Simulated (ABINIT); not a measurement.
## Mo (Im-3m): phonons and their coupling to the electrons

Aim: phonons of metallic Mo (Im-3m) and how strongly they couple to the electrons.

Calculated with ABINIT 10.8.3; DFT PBEsol, scalar-relativistic, plane waves, PseudoDojo norm-conserving pseudopotentials.

### Step 1. Starting point

The structure is cubic, space group Im-3m (No. 229). The conventional cell has a = 3.147 Å, b = 3.147 Å, c = 3.147 Å, α = 90.00°, β = 90.00°, γ = 90.00°. Nearest to Mo lie 8 Mo at 2.73 Å.

### Step 2. A first look

A first run with smearing and empty bands tells whether the crystal has a gap, which decides between fixed occupations and smearing later on.

probe.abi reads:

```
# ground state
tolvrs 1.0d-08
prtden 1
prtwf 1

# basis, mesh and filling
ecut 36.0
ngkpt 8 8 8
nshiftk 1
shiftk 0.0 0.0 0.0
istwfk *1
occopt 7
tsmear 0.005
nband 13
nstep 100
diemac 9.0
prtebands 0
prtgsr 0

# cell and atoms
acell 3*1.0 Angstrom
rprim 
    -1.573415 1.573415 1.573415
    1.573415 -1.573415 1.573415
    1.573415 1.573415 -1.573415
ntypat 1
znucl 42
natom 1
typat 1
xred 
    0.0 0.0 0.0
pp_dirpath "./pseudo"
pseudos "Mo.upf"
```

Command:

```sh
$ OMP_NUM_THREADS=1 mpirun -n 4 abinit probe.abi > probe.log
```

Numbers of over 12 decimals in the logs are rounded to 6 here.

probe.abo, the main output file:

```text
[banners, grids, parts of the stress and lines that vanish by symmetry left out]
- input  file    -> probe.abi
- output file    -> probe.abo
- root for input  files -> probei
[...]
Symmetries : space group Im -3 m (#229); Bravais cI (body-center cubic)
[...]
mpw =        1094          nfft =       27000          nkpt =          29
[...]
== DATASET  1 ==================================================================
[...]
cutoff_energies: {ecut:  36.0, pawecutdg:  -1.0, }
[...]
ETOT  1  -70.231666054517    -7.023E+01 1.223E-01 1.116E+02
 ETOT  2  -70.267695265080    -3.603E-02 7.666E-03 3.337E+01
 ETOT  3  -70.275328468939    -7.633E-03 1.211E-02 5.000E-03
 ETOT  4  -70.275332339909    -3.871E-06 7.445E-04 7.543E-05
 ETOT  5  -70.275332356983    -1.707E-08 5.247E-04 4.355E-08
 ETOT  6  -70.275332356989    -6.494E-12 1.461E-04 6.778E-10
 At SCF step    6       vres2   =  6.78E-10 < tolvrs=  1.00E-08 =>converged.
[...]
sigma(1 1)=  1.41058770E-04  sigma(3 2)=  0.00000000E+00
  sigma(2 2)=  1.41058770E-04  sigma(3 1)=  0.00000000E+00
  sigma(3 3)=  1.41058770E-04  sigma(2 1)=  0.00000000E+00
[...]
convergence: {deltae: -6.494E-12, res2:  6.778E-10, residm:  1.461E-04, diffor: null, }
etotal    :  -7.02753324E+01
[...]
sigma(1 1)=  1.41058770E-04  sigma(3 2)=  0.00000000E+00
  sigma(2 2)=  1.41058770E-04  sigma(3 1)=  0.00000000E+00
  sigma(3 3)=  1.41058770E-04  sigma(2 1)=  0.00000000E+00
[...]
- sigma(1 1)=  4.15009229E+00  sigma(3 2)=  0.00000000E+00
- sigma(2 2)=  4.15009229E+00  sigma(3 1)=  0.00000000E+00
- sigma(3 3)=  4.15009229E+00  sigma(2 1)=  0.00000000E+00
[...]
fcart     -0.0000000000E+00 -0.0000000000E+00 -0.0000000000E+00
           strten      1.4105876988E-04  1.4105876988E-04  1.4105876988E-04
================================================================================

[key lines of the parts left out:]
pressure_GPa:  -4.1501E+00
```

Elapsed: 3.9 s, on 4 MPI ranks of Intel Xeon Platinum 8488C (Sapphire Rapids), shared host; 15 s of CPU time.

Read from the output:

| Item | Value |
| --- | --- |
| volume per atom | 15.58 Å³ |
| pressure | -4.150 GPa |
| gap on the k-mesh | 0 eV |

No gap opens on this mesh, so smearing is kept; the printed pressure holds the stress of the finite basis too.

### Step 3. Relaxation

The harmonic expansion needs vanishing forces, and a free crystal bears no stress, so cell and atoms are brought to rest. Stress is more sensitive to the basis than forces are: the last 3 Ha under the cutoff are smoothed with ecutsm, and the cutoff is raised above that of the later runs.

relax.abi reads:

```
# relaxation
ionmov 2
optcell 2
dilatmx 1.08
ntime 40
tolmxf 1.0d-05
tolvrs 1.0d-14
prtwf 0
prtden 0
chksymtnons 0

# basis, mesh and filling
ecut 44.0
ecutsm 3.0
ngkpt 12 12 12
nshiftk 1
shiftk 0.0 0.0 0.0
istwfk *1
occopt 7
tsmear 0.01
nband 13
nstep 100
diemac 1000000.0
prtebands 0
prtgsr 0

# cell and atoms
acell 3*1.0 Angstrom
rprim 
    -1.573415 1.573415 1.573415
    1.573415 -1.573415 1.573415
    1.573415 1.573415 -1.573415
ntypat 1
znucl 42
natom 1
typat 1
xred 
    0.0 0.0 0.0
pp_dirpath "./pseudo"
pseudos "Mo.upf"
```

Command:

```sh
$ OMP_NUM_THREADS=1 mpirun -n 4 abinit relax.abi > relax.log
```

relax.abo, the main output file:

```text
[banners, grids, parts of the stress and lines that vanish by symmetry left out]
- input  file    -> relax.abi
- output file    -> relax.abo
- root for input  files -> relaxi
[...]
Symmetries : space group Im -3 m (#229); Bravais cI (body-center cubic)
[...]
mpw =        1878          nfft =       46656          nkpt =          72
[...]
== DATASET  1 ==================================================================
[...]
cutoff_energies: {ecut:  44.0, pawecutdg:  -1.0, }
[...]
ETOT  1  -70.230959026889    -7.023E+01 1.903E-01 1.843E+02
 ETOT  2  -70.271903394346    -4.094E-02 2.763E-02 3.854E+01
 ETOT  3  -70.276935116075    -5.032E-03 5.125E-03 4.360E-03
 ETOT  4  -70.276936762690    -1.647E-06 2.856E-03 1.069E-04
 ETOT  5  -70.276936775303    -1.261E-08 1.776E-03 8.364E-08
[...]
At SCF step    8       vres2   =  1.08E-15 < tolvrs=  1.00E-14 =>converged.
[...]
sigma(1 1)=  1.44366667E-04  sigma(3 2)=  0.00000000E+00
  sigma(2 2)=  1.44366667E-04  sigma(3 1)=  0.00000000E+00
  sigma(3 3)=  1.44366667E-04  sigma(2 1)=  0.00000000E+00
[...]
convergence: {deltae: -6.253E-13, res2:  1.080E-15, residm:  5.244E-04, diffor: null, }
etotal    :  -7.02769368E+01
[...]
ETOT  1  -70.276452276189    -7.028E+01 4.467E-03 4.966E+00
[...]
At SCF step    7       vres2   =  3.76E-15 < tolvrs=  1.00E-14 =>converged.
[...]
sigma(1 1)=  2.41302135E-05  sigma(3 2)=  0.00000000E+00
  sigma(2 2)=  2.41302135E-05  sigma(3 1)=  0.00000000E+00
  sigma(3 3)=  2.41302135E-05  sigma(2 1)=  0.00000000E+00
[...]
convergence: {deltae:  7.532E-13, res2:  3.764E-15, residm:  6.260E-06, diffor: null, }
etotal    :  -7.02770523E+01
[...]
ETOT  1  -70.277032380252    -7.028E+01 9.767E-06 1.927E-01
[...]
At SCF step    7       vres2   =  2.13E-16 < tolvrs=  1.00E-14 =>converged.
[...]
sigma(1 1)= -4.93233561E-07  sigma(3 2)=  0.00000000E+00
  sigma(2 2)= -4.93233561E-07  sigma(3 1)=  0.00000000E+00
  sigma(3 3)= -4.93233561E-07  sigma(2 1)=  0.00000000E+00
[...]
convergence: {deltae:  6.679E-13, res2:  2.132E-16, residm:  3.244E-07, diffor: null, }
etotal    :  -7.02770555E+01
[...]
ETOT  1  -70.277055472783    -7.028E+01 1.799E-07 7.689E-05
[...]
ETOT  5  -70.277055481989     3.695E-13 5.828E-08 6.106E-14
 ETOT  6  -70.277055481990    -9.095E-13 3.004E-08 1.605E-16
 At SCF step    6       vres2   =  1.61E-16 < tolvrs=  1.00E-14 =>converged.
[...]
sigma(1 1)=  1.60575105E-09  sigma(3 2)=  0.00000000E+00
  sigma(2 2)=  1.60575106E-09  sigma(3 1)=  0.00000000E+00
  sigma(3 3)=  1.60575106E-09  sigma(2 1)=  0.00000000E+00
[...]
convergence: {deltae: -9.095E-13, res2:  1.605E-16, residm:  3.004E-08, diffor: null, }
etotal    :  -7.02770555E+01
[...]
At Broyd/MD step   4, gradients are converged :
[...]
sigma(1 1)=  1.60575105E-09  sigma(3 2)=  0.00000000E+00
  sigma(2 2)=  1.60575106E-09  sigma(3 1)=  0.00000000E+00
  sigma(3 3)=  1.60575106E-09  sigma(2 1)=  0.00000000E+00
[...]
- sigma(1 1)=  4.72428269E-05  sigma(3 2)=  0.00000000E+00
- sigma(2 2)=  4.72428273E-05  sigma(3 1)=  0.00000000E+00
- sigma(3 3)=  4.72428271E-05  sigma(2 1)=  0.00000000E+00
[...]
fcart     -0.0000000000E+00 -0.0000000000E+00 -0.0000000000E+00
           strten      1.6057510495E-09  1.6057510634E-09  1.6057510564E-09
================================================================================

[key lines of the parts left out:]
pressure_GPa:  -4.7243E-05
Total energy (etotal) [Ha]= -7.02770554819901E+01
```

Run time: 38 s. Hardware: 4 MPI ranks.

Relaxation path:

| step | energy less that of the first step (eV) | largest force (eV/Å) | volume (Å³) |
| --- | --- | --- | --- |
| 1 | 0.0000 | 0.0000 | 15.58 |
| 2 | -0.0031 | 0.0000 | 15.38 |
| 3 | -0.0032 | 0.0000 | 15.34 |
| 4 | -0.0032 | 0.0000 | 15.34 |

| conventional cell, symmetrised | before | after | change |
| --- | --- | --- | --- |
| a (Å) | 3.147 | 3.131 | -0.5 % |
| b (Å) | 3.147 | 3.131 | -0.5 % |
| c (Å) | 3.147 | 3.131 | -0.5 % |
| volume (Å³/atom) | 15.58 | 15.34 | -1.5 % |

Final coordinates:

```xyz
1
Lattice="-1.5653 1.5653 1.5653 1.5653 -1.5653 1.5653 1.5653 1.5653 -1.5653" Properties=species:S:1:pos:R:3 pbc="T T T"
Mo    0.0000    0.0000    0.0000
```

This step gave:

- volume per atom: 15.34 Å³
- pressure: -4.72e-5 GPa

The volume changes by -1.5 % in this run and stands -1.5 % from the first cell.

### Step 4. Self-consistent run for the response

First-order wavefunctions inherit every error of the ground state, hence the very tight tolvrs. Smearing stays on, as the first look found no gap above 0.3 eV.

gs.abi reads:

```
# ground state
tolvrs 1.0d-16
prtden 1
prtwf 1

# basis, mesh and filling
ecut 36.0
ngkpt 12 12 12
nshiftk 1
shiftk 0.0 0.0 0.0
istwfk *1
occopt 7
tsmear 0.01
nband 13
nstep 100
diemac 1000000.0
prtebands 0
prtgsr 0

# cell and atoms
acell 3*1.0 Angstrom
rprim 
    -1.565281039 1.565281039 1.565281039
    1.565281039 -1.565281039 1.565281039
    1.565281039 1.565281039 -1.565281039
ntypat 1
znucl 42
natom 1
typat 1
xred 
    0.0 0.0 0.0
pp_dirpath "./pseudo"
pseudos "Mo.upf"
```

Command:

```sh
$ OMP_NUM_THREADS=1 mpirun -n 4 abinit gs.abi > gs.log
```

gs.abo, the main output file:

```text
[banners, grids, parts of the stress and lines that vanish by symmetry left out]
- input  file    -> gs.abi
- output file    -> gs.abo
- root for input  files -> gsi
[...]
Symmetries : space group Im -3 m (#229); Bravais cI (body-center cubic)
[...]
mpw =        1088          nfft =       27000          nkpt =          72
[...]
== DATASET  1 ==================================================================
[...]
cutoff_energies: {ecut:  36.0, pawecutdg:  -1.0, }
[...]
ETOT  1  -70.232259775166    -7.023E+01 1.887E-01 1.061E+02
 ETOT  2  -70.271862164998    -3.960E-02 1.958E-02 2.269E+01
 ETOT  3  -70.276915876916    -5.054E-03 2.509E-03 6.267E-04
 ETOT  4  -70.276917002462    -1.126E-06 3.809E-03 7.068E-05
 ETOT  5  -70.276917016633    -1.417E-08 6.303E-04 4.874E-08
 ETOT  6  -70.276917016640    -7.120E-12 6.232E-04 3.373E-10
 ETOT  7  -70.276917016640     1.279E-13 2.334E-04 1.427E-12
 ETOT  8  -70.276917016641    -8.811E-13 2.742E-04 7.764E-16
 ETOT  9  -70.276917016642    -1.307E-12 7.909E-05 3.588E-19
 At SCF step    9       vres2   =  3.59E-19 < tolvrs=  1.00E-16 =>converged.
[...]
sigma(1 1)=  2.01966159E-05  sigma(3 2)=  0.00000000E+00
  sigma(2 2)=  2.01966159E-05  sigma(3 1)=  0.00000000E+00
  sigma(3 3)=  2.01966159E-05  sigma(2 1)=  0.00000000E+00
[...]
convergence: {deltae: -1.307E-12, res2:  3.588E-19, residm:  7.909E-05, diffor: null, }
etotal    :  -7.02769170E+01
[...]
sigma(1 1)=  2.01966159E-05  sigma(3 2)=  0.00000000E+00
  sigma(2 2)=  2.01966159E-05  sigma(3 1)=  0.00000000E+00
  sigma(3 3)=  2.01966159E-05  sigma(2 1)=  0.00000000E+00
[...]
- sigma(1 1)=  5.94204955E-01  sigma(3 2)=  0.00000000E+00
- sigma(2 2)=  5.94204955E-01  sigma(3 1)=  0.00000000E+00
- sigma(3 3)=  5.94204955E-01  sigma(2 1)=  0.00000000E+00
[...]
fcart     -0.0000000000E+00 -0.0000000000E+00 -0.0000000000E+00
           strten      2.0196615916E-05  2.0196615916E-05  2.0196615916E-05
================================================================================

[key lines of the parts left out:]
pressure_GPa:  -5.9420E-01
```

It took 8.3 s on 4 MPI ranks.

Read from the output:

| Quantity | Value |
| --- | --- |
| pressure | -0.5942 GPa |

The cell stands at -0.59 GPa: the relaxation ran with a smoothed and higher cutoff, and the difference is a stress of the finite basis.

[end of part 1 of 5]

[Host names and launcher messages were left out of these logs when they were recorded.]

[Logs are printed without paths, hosts, clocks, repeated set-up lines and the standing remarks that a program may print on its own settings, such as how far it seeks lower states.]

[Hosts, paths, dates, database ids (printed as entryN), source tags and the programs' standing remarks are cut or masked in the printed files.]
